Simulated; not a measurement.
# Lu (hcp): relaxation for a chemical potential

Wanted: Lu (hcp) at rest, in the settings of the defect cells.

Program: an electronic-structure code. Level of theory: plane-wave PAW DFT, PBE; relaxation of a reference phase for chemical potentials; PAW set soft_1. Results are calculated unless marked as measured.

## Step 1: The starting structure

Symmetry: P6_3/mmc, No. 194, hexagonal system. Conventional cell: a = 3.503 Å, b = 3.503 Å, c = 5.551 Å, α = 90.00°, β = 90.00°, γ = 120.00°. Nearest to Lu lie 12 Lu at 3.43 to 3.50 Å.

## Step 2: Reference phase

Lattice and positions are set free, within the symmetry that the program keeps.

File pbe/input.yaml:

```yaml
crystal:
  lattice:
    - [3.5031, 0.0, 0.0]
    - [-1.75155, 3.033773592, 0.0]
    - [0.0, 0.0, 5.5509]
  atoms:
    - { symbol: Lu, position: [0.3333333333, 0.6666666667, 0.25] }
    - { symbol: Lu, position: [0.6666666667, 0.3333333333, 0.75] }
basis:
  ecutwfc: 420
  xc_grid: 2
hamiltonian:
  xc: pbe
  pseudopotentials: { kind: paw, paw: { folder: soft_1 } }
kpoints:
  mp_grid: { grid: [13, 13, 7] }
scf:
  occupations: { method: fermi_dirac, width: 0.05 }
  max_iter: 150
output:
  forces: true
  stress: true
relax:
  f_tol: 0.01
  max_steps: 60
  cell: {}
checkpoint:
  write: "../pbe.run"
  compress: false
  write_wavefunctions: false
  write_every: 100000
```

Started as:

```console
> dft run input.yaml --threads 2 --pin off --max-ram 7536MiB --backend cpu --events-out ev --progress --plain --runs-dir out
```

Numbers of over 12 decimals in the logs are rounded to 6 here.

The log of the run:

```text
[... repeated set-up lines and file paths are left out, and long positions are rounded to six places ...]
band count auto-derived: 31 (N_el = 50.0; filled up to band 25; 30 by the electrons, moments and atoms)
Engine: dft, aarch64-unknown-linux-gnu
Pseudopotentials: kind: paw
Pseudopotential: Lu, paw, valence charge 25, recommended cutoff 420 eV (normal), soft_1/Lu.paw
Functional definition: PBE
  parameter kappa = 0.804
  parameter beta = 0.066725
  exchange = pbe_x(kappa = kappa, mu = beta*pi^2/3)
  correlation = pbe_c(beta = beta)
Crystal: 2 atoms, lattice volume = 58.993 Å³
Basis set: ecut = 420 eV, 1117 PW (Γ), exchange–correlation on 48×48×80 points (8 copies of the dense FFT grid, shifted against one another)
Bands: 31, of which v1, the nominal top of the filled ones, is band 25 counted from 1 (24 counted from 0)
Symmetry: 24 space group operations
Space group: P63/mmc (ITA 194), of the structure as read, at distance tolerance 3.9e-5 Å
k-points: 84 of 1183
Non-local potential: Lu, projectors of the file, l = 0: 3, l = 1: 2, l = 2: 2, l = 3: 3
PAW form: soft (Blöchl's): semilocal exchange-correlation on the pseudo side does not see the compensation charge
PAW one-centre angular grid: Lu, 590 points (default); XC on 64 Gauss nodes
Initial density: superposition of atomic densities (chi_scale 0.1, normalization cell)
Initial wavefunctions: pseudopotential atomic-orbital guess
Functional: x = pbe(κ = 0.804, μ = 0.219515), c = pbe(β = 0.066725)
SCF iter   1: F=—  HF=-29466.271502 eV  |F-HF|=—  |Δ(HF+E_count)|=         —  Δρ=1.67e-2  dr2=2.36e-1  ethr=3.10e-3  ⟨swp⟩=5.4  Hψ=11204  notcnv=0
preconditioner: auto → Kerker (q_TF=auto, 2.654 Å⁻¹)  [metal: Δε(μ)=0.009 eV  Ē_g=12.307 eV  σ=0.050 eV  W_gap=0.04  n_scr=22 (ndim 8)  ℏωp=32.8 eV  f_vac=0.000  D(μ)=3.79/eV (n_scr^D=36)]
SCF iter   2: F=—  HF=-29466.233719 eV  |F-HF|=—  |Δ(HF+E_count)|=   3.78e-2  Δρ=1.16e-2  dr2=1.15e-1  ethr=4.72e-4  ⟨swp⟩=3.0  Hψ=6147  notcnv=0  defer=50
SCF iter   3: F=—  HF=-29466.229705 eV  |F-HF|=—  |Δ(HF+E_count)|=   4.01e-3  Δρ=6.54e-3  dr2=1.35e-2  ethr=2.30e-4  ⟨swp⟩=4.0  Hψ=5902  notcnv=0  defer=50
SCF iter   4: F=—  HF=-29466.221043 eV  |F-HF|=—  |Δ(HF+E_count)|=   8.66e-3  Δρ=1.65e-3  dr2=2.06e-3  ethr=2.71e-5  ⟨swp⟩=3.1  Hψ=7702  notcnv=0  defer=48
SCF iter   5: F=—  HF=-29466.219922 eV  |F-HF|=—  |Δ(HF+E_count)|=   1.12e-3  Δρ=9.55e-4  dr2=7.13e-4  ethr=4.11e-6  ⟨swp⟩=2.0  Hψ=4049  notcnv=0  defer=48
SCF iter   6: F=—  HF=-29466.219093 eV  |F-HF|=—  |Δ(HF+E_count)|=   8.30e-4  Δρ=1.90e-4  dr2=2.27e-5  ethr=1.43e-6  ⟨swp⟩=3.5  Hψ=6393  notcnv=0  defer=48
SCF iter   7: F=—  HF=-29466.219090 eV  |F-HF|=—  |Δ(HF+E_count)|=   2.96e-6  Δρ=4.42e-5  dr2=1.23e-6  ethr=4.54e-8  ⟨swp⟩=2.7  Hψ=5155  notcnv=0  defer=48
SCF iter   8: F=-29466.219090 eV  HF=-29466.219090 eV  |F-HF|=7.09e-10  |Δ(HF+E_count)|=   2.15e-7  Δρ=1.05e-5  dr2=4.02e-8  ethr=2.00e-10  ⟨swp⟩=6.0  Hψ=17278  notcnv=0
SCF 1 converged in 8 iterations: F = -29466.219090 eV  dr2 = 4.02e-8
  greatest PAW one-centre occupation: 0.998 electrons in one spin orbital (limit 2), on the Lu atom at site 1 (counted from 0), in its partial waves of l = 0
relax step   1: F+E_penalty+E_count = -29466.21908995 eV  Δ(F+E_penalty+E_count) = +0.000e0 eV  max|allowed force component| = 2.313e-17 eV/Å  Δτ_max = 0.0000 Å  P = -0.572 GPa  Ω = 58.993 Å³  (8 SCF iters, dr2 threshold 1.00e-7 eV, accepted)
[... the SCF cycles and remarks between the steps are left out from here to the last step ...]
relax step   2: F+E_penalty+E_count = -29466.22314993 eV  Δ(F+E_penalty+E_count) = -4.060e-3 eV  max|allowed force component| = 4.163e-17 eV/Å  Δτ_max = 0.0000 Å  P = +0.052 GPa  Ω = 58.161 Å³  energy of the carried Pulay correction = +2.522e-4 eV  (6 SCF iters, dr2 threshold 2.00e-7 eV, accepted)
relax step   3: F+E_penalty+E_count = -29466.22328878 eV  Δ(F+E_penalty+E_count) = -1.389e-4 eV  max|allowed force component| = 4.857e-17 eV/Å  Δτ_max = 0.0000 Å  P = -0.005 GPa  Ω = 58.223 Å³  energy of the carried Pulay correction = +2.358e-4 eV  (5 SCF iters, dr2 threshold 5.55e-8 eV, accepted)
Initial wavefunctions: pseudopotential atomic-orbital guess (no wavefunctions were taken with the density)
iter 1 solved again at ethr=4.32e-8 eV; its pass at ethr=3.10e-3 eV (dr2=2.16e-5 eV) is discarded
SCF iter   1: F=—  HF=-29466.223074 eV  |F-HF|=—  |Δ(HF+E_count)|=         —  Δρ=1.94e-5  dr2=4.41e-8  ethr=4.32e-8  ⟨swp⟩=6.5  Hψ=25431  notcnv=0
SCF iter   2: F=—  HF=-29466.223076 eV  |F-HF|=—  |Δ(HF+E_count)|=   1.95e-6  Δρ=1.39e-5  dr2=6.10e-8  ethr=8.82e-11  ⟨swp⟩=4.2  Hψ=8145  notcnv=0
SCF iter   3: F=—  HF=-29466.223076 eV  |F-HF|=—  |Δ(HF+E_count)|=   2.10e-8  Δρ=7.92e-6  dr2=1.24e-8  ethr=8.82e-11  ⟨swp⟩=3.5  Hψ=6201  notcnv=0
SCF iter   4: F=—  HF=-29466.223076 eV  |F-HF|=—  |Δ(HF+E_count)|=   1.70e-8  Δρ=2.31e-6  dr2=1.47e-9  ethr=2.48e-11  ⟨swp⟩=2.4  Hψ=5084  notcnv=0
SCF iter   5: F=—  HF=-29466.223076 eV  |F-HF|=—  |Δ(HF+E_count)|=   1.05e-9  Δρ=8.38e-7  dr2=3.10e-10  ethr=2.95e-12  ⟨swp⟩=2.9  Hψ=5126  notcnv=0
SCF iter   6: F=—  HF=-29466.223076 eV  |F-HF|=—  |Δ(HF+E_count)|=  5.09e-11  Δρ=3.90e-7  dr2=8.08e-11  ethr=1.00e-12  ⟨swp⟩=2.5  Hψ=4448  notcnv=0
SCF iter   7: F=—  HF=-29466.223076 eV  |F-HF|=—  |Δ(HF+E_count)|=  1.82e-11  Δρ=1.17e-7  dr2=4.05e-12  ethr=1.00e-12  ⟨swp⟩=7.2  Hψ=20245  notcnv=0
SCF iter   8: F=-29466.223076 eV  HF=-29466.223076 eV  |F-HF|=0.00e0  |Δ(HF+E_count)|=  1.09e-11  Δρ=6.36e-8  dr2=1.29e-12  ethr=1.00e-12  ⟨swp⟩=7.5  Hψ=15455  notcnv=0
SCF 4 converged in 8 iterations: F = -29466.223076 eV  dr2 = 1.29e-12
relax step   4: F+E_penalty+E_count = -29466.22307558 eV  Δ(F+E_penalty+E_count) = +2.132e-4 eV  max|allowed force component| = 6.939e-17 eV/Å  Δτ_max = 0.0000 Å  P = -0.009 GPa  Ω = 58.223 Å³  stress off target by 1.71e-2 GPa  SCF on the basis re-selected at this cell (its energy is not comparable with the rows above)  (8 SCF iters)
basis re-selected at this cell: Δ(F+E_penalty+E_count) = +2.132e-4 eV, ΔP = -0.003 GPa vs the last step (what re-selecting the basis moved, of the pressure what is left beyond the Pulay correction that the steps carried, after the strain that the cell walked [...]
SCF converged after 8 iterations
Free energy (F): -29466.223076 eV
Harris-Foulkes:  -29466.223076 eV  (|F-HF|=0.00e0)
Internal energy: -29466.193632 eV  (E = F + TS)
E sigma→0 (E₀):  -29466.208354 eV
Entropy (-TS):   -0.029443 eV (-14.722 meV/atom)
Fermi energy:    13.700518 eV
--- Per-component energies (eV) ---
  E_band       = -8.649972
  E_kinetic    = 833.902237
  E_local      = -13662.990117  (includes V_loc(G=0)·N_el)
  E_nonlocal   = 1359.134913
  E_hartree    = 5702.572081
  E_xc         = -414.798721
  E_vxc        = -504.379569  (∫ρ·V_xc dr)
  E_paw        = -14837.312585  (= ΣΔE_a)
  E_vpaw       = 560.538287  (= ΣTr[D̂ρ^β])
  E_aug_tail   = -0.000030  (compensation charges beyond the density's cutoff)
  E_ewald      = -8446.701412
  E_smearing   = -0.029443  (= −TS)
  E_closure    = 0.000000  (closes the sum)
  Σ components = -29466.223076   (vs F -29466.223076, Δ=0.00e0)
--- Forces (eV/Å), atoms counted from 1 ---
  atom   1  Lu     0.00000000    -0.00000000    -0.00000000
  atom   2  Lu     0.00000000     0.00000000     0.00000000
  max |Σ_I F_I| component: 9.25e-18 eV/Å
--- Stress (GPa, compression-positive) ---
       -0.017112       0.000000       0.000000
       -0.000000      -0.017112       0.000000
        0.000000       0.000000       0.008110
  P = ⅓ Tr σ = -0.0087 GPa (-0.087 kbar)
--- Relaxed structure (3 steps of the walk, 3 accepted, 1 SCFs on fresh bases) ---
  F+E_penalty+E_count = -29466.22307558 eV   max|allowed force component| = 6.939e-17 eV/Å   (the final SCF, on the basis selected at the relaxed cell)
  cell:  # Å, volume = 58.2234 Å³
    - [3.509233, 0.0, 0]
    - [-1.754617, 3.039085, 0]
    - [0, 0, 5.459366]
  atoms:
    - { symbol: Lu, position: [0.333333, 0.666667, 0.25] }
    - { symbol: Lu, position: [0.666667, 0.333333, 0.750000] }
```

The job ended after 27 s (2 threads of Arm Neoverse V2, shared host; peak memory 0.4 GiB; 39 s of CPU time).

Relaxation path:

```
step  energy less that of the first step (eV)  largest force component (eV/Å)  pressure (GPa)  volume (Å³)
   1                                   0.0000                          0.0000           -0.57        58.99
   2                                  -0.0041                          0.0000            0.05        58.16
   3                                  -0.0042                          0.0000           -0.01        58.22
  4*                                  -0.0040                          0.0000           -0.01        58.22
```

Relaxation steps marked * repeat the geometry before them on a plane-wave basis chosen anew for their cell, so energy and pressure can jump there.

Forces are held to the 24 operations that the run works with; a distortion that breaks them can't arise in this run.

```
conventional cell, symmetrised  before  after  change
                         a (Å)   3.503  3.509  +0.2 %
                         b (Å)   3.503  3.509  +0.2 %
                         c (Å)   5.551  5.459  -1.6 %
              volume (Å³/atom)   29.50  29.11  -1.3 %
```

The relaxed structure:

```
Lu
1.0
     3.50923    0.00000    0.00000
    -1.75462    3.03909    0.00000
     0.00000    0.00000    5.45937
Lu
2
Direct
  0.33333 0.66667 0.25000
  0.66667 0.33333 0.75000
```

Numbers from this step:

```
energy per atom on the program's zero : -14733.1042 eV
```

The relaxation ends with a pressure of -0.01 GPa.

## Step 3: Outcome

```
volume per atom, start and end   : 29.50 and 29.11 Å³
cell vectors at the end, lengths : 3.509, 3.509, 5.459 Å
```

In words: The cell shrank by 1.3 % in volume. The energy per atom is on the program's own zero and has a meaning only in differences between runs alike.

[Logs are printed without paths, hosts, clocks, repeated set-up lines and the standing remarks that a program may print on its own settings, such as how far it seeks lower states.]

[Elemental Th, Pa, Ac and Ra were run at their measured lattice, without relaxation.]

[Hosts, paths, dates, database ids (printed as entryN), source tags and the programs' standing remarks are cut or masked in the printed files.]
